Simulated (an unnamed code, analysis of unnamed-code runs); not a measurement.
# Migration in Ba2ZnF6 (I4/mmm): V_F hop (2.8 Å), charge +1, part 2 of 2

Wanted: path and barrier of a jump of F in Ba2ZnF6 (I4/mmm) at charge +1. The case: V_F hop (2.8 Å), in a cell of 36 host atoms with 1 F taken out.

unnamed code; plane-wave PAW DFT, LDA; nudged elastic band between two relaxed defect structures at fixed charge in a uniform background.

So far, barrier forward (eV): step 4 (nudged elastic band, charge +1) 0.334.

## Step 5: Single point at the top of the path, LDA

A single point at the top of the band gives the levels near the gap and the populations there.

This step: plane-wave PAW DFT, LDA; single point of a defect supercell on a structure of the LDA path.

Contents of qp1.top.probe/input.yaml:

```yaml
crystal:
  lattice:
    - [0.0, -8.07388578, 0.0]
    - [8.07388578, 0.0, 0.0]
    - [-2.01847145, 2.01847145, 7.75712518]
  atoms:
    - { symbol: Ba, position: [0.40878648, 0.42373049, 0.70968839] }
    - { symbol: Ba, position: [0.07216332, 0.07572262, 0.29834471] }
[... 1 atom line left out ...]
    - { symbol: F, position: [0.34712544, 0.31656898, 0.25636105] }
[... 12 atom lines left out ...]
    - { symbol: F, position: [0.36584519, 0.63191403, 0.50814346] }
[... 1 atom line left out ...]
    - { symbol: Ba, position: [0.94324091, 0.42494905, 0.7131751] }
[... 3 atom lines left out ...]
    - { symbol: F, position: [0.7075623, 0.20235379, 0.75438091] }
[... 1 atom line left out ...]
    - { symbol: F, position: [0.65398575, 0.51197497, 0.62087206] }
[... 3 atom lines left out ...]
    - { symbol: Ba, position: [0.580859, 0.57797918, 0.32324596] }
    - { symbol: Zn, position: [0.75229162, 0.74907152, 0.00686005] }
[... 1 atom line left out ...]
    - { symbol: F, position: [0.78264973, 0.5079019, 0.00512716] }
    - { symbol: F, position: [0.62653255, 0.87562916, 0.52034642] }
    - { symbol: F, position: [0.88576181, 0.62802788, 0.50310289] }
    - { symbol: F, position: [0.50343636, 0.72265624, -0.03663904] }
total_charge: 1
basis:
  ecutwfc: 420
  xc_grid: 2
hamiltonian:
  xc: lda
kpoints:
  mp_grid: { grid: [1, 1, 1] }
scf:
  occupations: { method: fixed }
  max_iter: 60
output:
  forces: true
  eigenvalues: true
  eigenstates: { localisation: true }
  populations: true
  write_density: true
  write_potential: true
  volumetric_format: npy
  elf: true
checkpoint:
  write: "../qp1.top.probe.run"
  compress: false
  write_wavefunctions: false
  write_every: 100000
```

Launch:

```sh
$ dft run input.yaml --threads 4 --pin off --max-ram 7536MiB --backend cpu --events-out ev --progress --plain --runs-dir out
```

Elapsed: 4.1 s, on 4 threads of Arm Neoverse V1, shared host; peak memory 0.59 GiB; 14 s of CPU time.

This step gave:

* free energy: -77540.9492 eV

From eigenstates.tsv, first k-point; energies on the run's zero. The participation number counts the atoms that a state is spread over, of 35; bands count from 0.

| spin | band | energy (eV) | occupation | participation | largest share on | share |
| --- | --- | --- | --- | --- | --- | --- |
| both | 138 | 5.103 | 2.00 | 9.9 | F25 | 0.18 |
| both | 139 | 5.147 | 2.00 | 12.9 | F25 | 0.14 |
| both | 140 | 5.221 | 2.00 | 5.5 | F25 | 0.31 |
| both | 141 | 5.607 | 2.00 | 10.3 | Zn30 | 0.18 |
| both | 142 | 5.875 | 2.00 | 8.7 | Zn3 | 0.21 |
| both | 143 | 5.908 | 2.00 | 9.4 | Zn21 | 0.23 |
| both | 144 | 10.419 | 0.00 | 17.6 | Zn30 | 0.16 |
| both | 145 | 12.246 | 0.00 | 17.8 | Zn30 | 0.14 |
| both | 146 | 12.491 | 0.00 | 12.0 | Ba20 | 0.21 |
| both | 147 | 12.889 | 0.00 | 20.9 | Zn12 | 0.10 |
| both | 148 | 12.988 | 0.00 | 26.9 | Ba20 | 0.07 |

Under LDA at the zone centre alone, the highest filled state is spread over 9 of 35 atoms, and the lowest empty one, 4.51 eV above it, is spread over 18 of 35 atoms.

Löwdin populations of the atoms near the centre, and their excess over far atoms of the same element, which can also hold differences between inequivalent host sites (the log counts sites from 0):

| atom | distance from the centre (Å) | electrons | excess |
| --- | --- | --- | --- |
| F25 | 0.16 | 7.764 | 0.037 |
| Ba19 | 2.46 | 8.219 | 0.001 |
| Ba1 | 2.48 | 8.216 | -0.002 |
| F34 | 2.53 | 7.760 | 0.033 |
| F17 | 2.54 | 7.760 | 0.033 |
| Ba29 | 2.57 | 8.215 | -0.003 |
| F23 | 3.08 | 7.716 | -0.011 |
| F32 | 3.08 | 7.712 | -0.015 |

ELF in the ac plane at fractional y = 0.532, through the centre, with atoms of Ba and F within 0.45 Å of it. It is the smooth field of the valence electrons, not physical close to the nuclei.

Values, 12 rows by 16 columns, each cell a mean:
```
0.03 0.17 0.64 0.75 0.68 0.31 0.04 0.03 0.03 0.02 0.25 0.70 0.75 0.66 0.25 0.04
0.43 0.13 0.13 0.20 0.12 0.11 0.32 0.38 0.24 0.05 0.05 0.19 0.22 0.11 0.28 0.51
0.82 0.35 0.05 0.05 0.11 0.61 0.84 0.86 0.65 0.12 0.16 0.20 0.08 0.33 0.83 0.88
0.66 0.17 0.06 0.06 0.19 0.72 0.85 0.77 0.33 0.41 0.72 0.74 0.34 0.34 0.81 0.85
0.11 0.03 0.04 0.03 0.06 0.23 0.29 0.16 0.20 0.76 0.68 0.77 0.36 0.10 0.26 0.26
0.05 0.05 0.08 0.04 0.16 0.46 0.51 0.20 0.11 0.47 0.55 0.36 0.11 0.38 0.54 0.36
0.15 0.31 0.31 0.12 0.26 0.62 0.54 0.17 0.28 0.49 0.48 0.23 0.18 0.61 0.65 0.30
0.76 0.73 0.81 0.56 0.10 0.15 0.11 0.48 0.79 0.60 0.78 0.66 0.12 0.20 0.17 0.35
0.65 0.31 0.78 0.71 0.10 0.02 0.21 0.81 0.72 0.45 0.80 0.65 0.09 0.02 0.26 0.82
0.84 0.82 0.70 0.25 0.04 0.02 0.13 0.67 0.84 0.83 0.63 0.18 0.04 0.05 0.19 0.70
0.32 0.25 0.17 0.44 0.58 0.36 0.06 0.09 0.23 0.17 0.06 0.28 0.58 0.60 0.27 0.13
0.01 0.16 0.66 0.76 0.78 0.64 0.14 0.01 0.01 0.02 0.25 0.73 0.71 0.78 0.59 0.09
```
Columns run along a (8.1 Å), rows up along c (8.3 Å). Atoms in or near the plane, at fractional coordinates: Ba at (0.08, 0.30), F at (0.23, 0.00), F at (0.65, 0.62), Ba at (0.58, 0.32), F at (0.78, 0.01).

Electrostatic potential energy in the ac plane at fractional y = 0.532, through the centre, with atoms of Ba and F within 0.45 Å of it. With pseudopotentials it is smooth inside the atoms' cores, unlike the true potential.

Ten even steps from '0' (-32 eV) to '9' (13 eV), each cell a mean:
```
99982049999999996115999
99998799999999999789999
88999999988899999999988
68899998876789999999876
57899998644578999998644
46899987433579999997532
57999986434689867997533
78999987656798202798655
99999998878996001898888
99999999999997226999999
99999999999999889999999
99999999999999899999899
98888999999976678999999
75446899998742246899998
31114799997410025899997
10003799986200015899985
00014899986200037899973
10136899986422368999974
43468999998656789999986
77889999999888899999998
99999889999999999878999
99995127999999998302899
99981007999999996001899
```
Columns run along a (8.1 Å; values clipped at the 3rd and 97th percentile), rows up along c (8.3 Å). Atoms in or near the plane, at fractional coordinates: Ba at (0.08, 0.30), F at (0.23, 0.00), F at (0.65, 0.62), Ba at (0.58, 0.32), F at (0.78, 0.01).

Valence density in the ac plane at fractional y = 0.532, through the centre, with atoms of Ba and F within 0.45 Å of it. It is the smooth field of the valence electrons, not physical close to the nuclei.

Ten steps, logarithmic in the rise over the least value, from '_' (0.02 × 1e0 e/Å³) to '@' (9.91 × 1e0 e/Å³), each cell a mean:
```
____::==##%%**==..____________::++%%%%**--..__
____..--++++--::______________::--++++--..____
........::::..............____....::::......::
--::....______..::------::..__________..::----
==--....____..::--======::..__________::--====
==--::........--==++++==--....::::::..::==++++
==::........::--==++==--::::==**++--::--==++++
--....______..::--==--::::==%%@@%%++::::--====
..__________..::::--::..::**@@@@%%==::..::::::
..__________....::::....::++%%%%**--....::::..
..__....____..::----::..::--====--....::----::
............::--==--::....::::::....::======::
..::::::::..::------::..::------::..::--==--::
--======--::..::::::::--==++++==--::::::::::::
++++++++==::........::==++++++++==::........--
++++++++++::..____..--++++==++++==..______::==
++++++++==::______..==++++++++++--..____..--++
++++++++--..______..--==++++++--..______..::==
==++==--::________..::--==----..________..::--
::--::......::..____..........____..::::....::
........--====--..______________::==++++--....
____..--**%%##++::____________..==##%%##==::__
____..==%%@@%%++::____________::**@@@@%%==..__
```
Columns run along a (8.1 Å), rows up along c (8.3 Å). Atoms in or near the plane, at fractional coordinates: Ba at (0.08, 0.30), F at (0.23, 0.00), F at (0.65, 0.62), Ba at (0.58, 0.32), F at (0.78, 0.01).

The distance between the highest filled and the lowest empty level goes from 4.38 eV at the start to 4.51 eV at the top.

## Step 6: Saddle search from image 3

A minimum-mode search from an image of the band needs no end points, and checks the top by another method.

This step: plane-wave PAW DFT, LDA; minimum-mode saddle search in a defect supercell, started from an image of the band.

Contents of qp1.saddle/input.yaml:

```yaml
crystal:
  lattice:
    - [0.0, -8.07388578, 0.0]
    - [8.07388578, 0.0, 0.0]
    - [-2.01847145, 2.01847145, 7.75712518]
  atoms:
    - { symbol: Ba, position: [0.40878648, 0.42373049, 0.70968839] }
    - { symbol: Ba, position: [0.07216332, 0.07572262, 0.29834471] }
    - { symbol: Zn, position: [0.25640536, 0.25122628, 0.0111208] }
    - { symbol: F, position: [0.34712544, 0.31656898, 0.25636105] }
    - { symbol: F, position: [0.17783436, 0.18215615, 0.76282066] }
    - { symbol: F, position: [0.27979175, 0.00199907, 0.01510237] }
    - { symbol: F, position: [0.12116414, 0.37081026, 0.49073052] }
    - { symbol: F, position: [0.37599988, 0.1292214, 0.50203074] }
[... 23 atom lines left out ...]
    - { symbol: F, position: [0.78264973, 0.5079019, 0.00512716] }
    - { symbol: F, position: [0.62653255, 0.87562916, 0.52034642] }
    - { symbol: F, position: [0.88576181, 0.62802788, 0.50310289] }
    - { symbol: F, position: [0.50343636, 0.72265624, -0.03663904] }
total_charge: 1
basis:
  ecutwfc: 420
  xc_grid: 2
hamiltonian:
  xc: lda
kpoints:
  mp_grid: { grid: [1, 1, 1] }
scf:
  occupations: { method: fixed }
  max_iter: 60
output:
  forces: true
saddle:
  mode_guess:
    - [0.0046, -0.0049, 0.0106]
    - [-0.0075, 0.0127, 0.0153]
[... 1 atom line left out ...]
    - [0.0035, -0.0641, 0.0172]
[... 12 atom lines left out ...]
    - [-0.0219, 0.0004, -0.0301]
[... 1 atom line left out ...]
    - [0.0004, -0.0123, 0.014]
[... 3 atom lines left out ...]
    - [0.0603, 0.0003, 0.0033]
[... 1 atom line left out ...]
    - [0.622, -0.0136, 0.7253]
[... 3 atom lines left out ...]
    - [0.013, -0.0119, 0.0294]
    - [-0.0453, -0.0068, -0.1244]
[... 1 atom line left out ...]
    - [-0.0432, -0.02, 0.103]
    - [0.0229, -0.0078, -0.023]
    - [-0.0225, -0.0108, -0.0297]
    - [0.0027, 0.0341, 0.0628]
  f_tol: 0.03
  max_steps: 40
  order_check: false
```

Elapsed: 3 min, on 4 threads; peak memory 0.61 GiB; 11 min of CPU time.

This step gave:

```yaml
free_energy: -77540.9502 eV
barrier_forward: 0.3333 eV
barrier_of_band: 0.3343 eV
```

This gives 0.333 eV against the band's 0.334 eV: both methods end at the same energy.

## Step 7: Summary of results

```
barrier forward                         : 0.33 eV
barrier backward                        : 0.74 eV
end less start                          : -0.41 eV
hop length                              : 2.49 Å
band iterations, as the log counts them : 12
saddle search from image 3              : 0.33 eV
```

What this shows: The top of the band lies 0.33 eV above the start and 0.74 eV above the end. The ends differ by 0.41 eV, so they aren't like places or like states; the smaller barrier is only the way out of the higher one. With an assumed prefactor of 1e13 per second it gives one hop a second along this one path at about 130 K; whether such hops link up through the crystal wasn't checked. At the top F25 stands 2.43 Å from its nearest Ba, 0.10 Å closer than at the start. No image-charge correction is applied; it largely cancels along a path if the charge stays localised alike. Limits: sampling at the zone centre alone can move energies of charged and open-shell states by tenths of an eV or more in cells of this size; periodic copies of the defect are only 8.1 Å apart; spin–orbit coupling, which can matter with heavy atoms, is left out.

[Logs are printed without paths, hosts, clocks, repeated set-up lines and the standing remarks that a program may print on its own settings, such as how far it seeks lower states.]

[Hosts, paths, dates, database ids (printed as entryN), source tags and the programs' standing remarks are cut or masked in the printed files.]
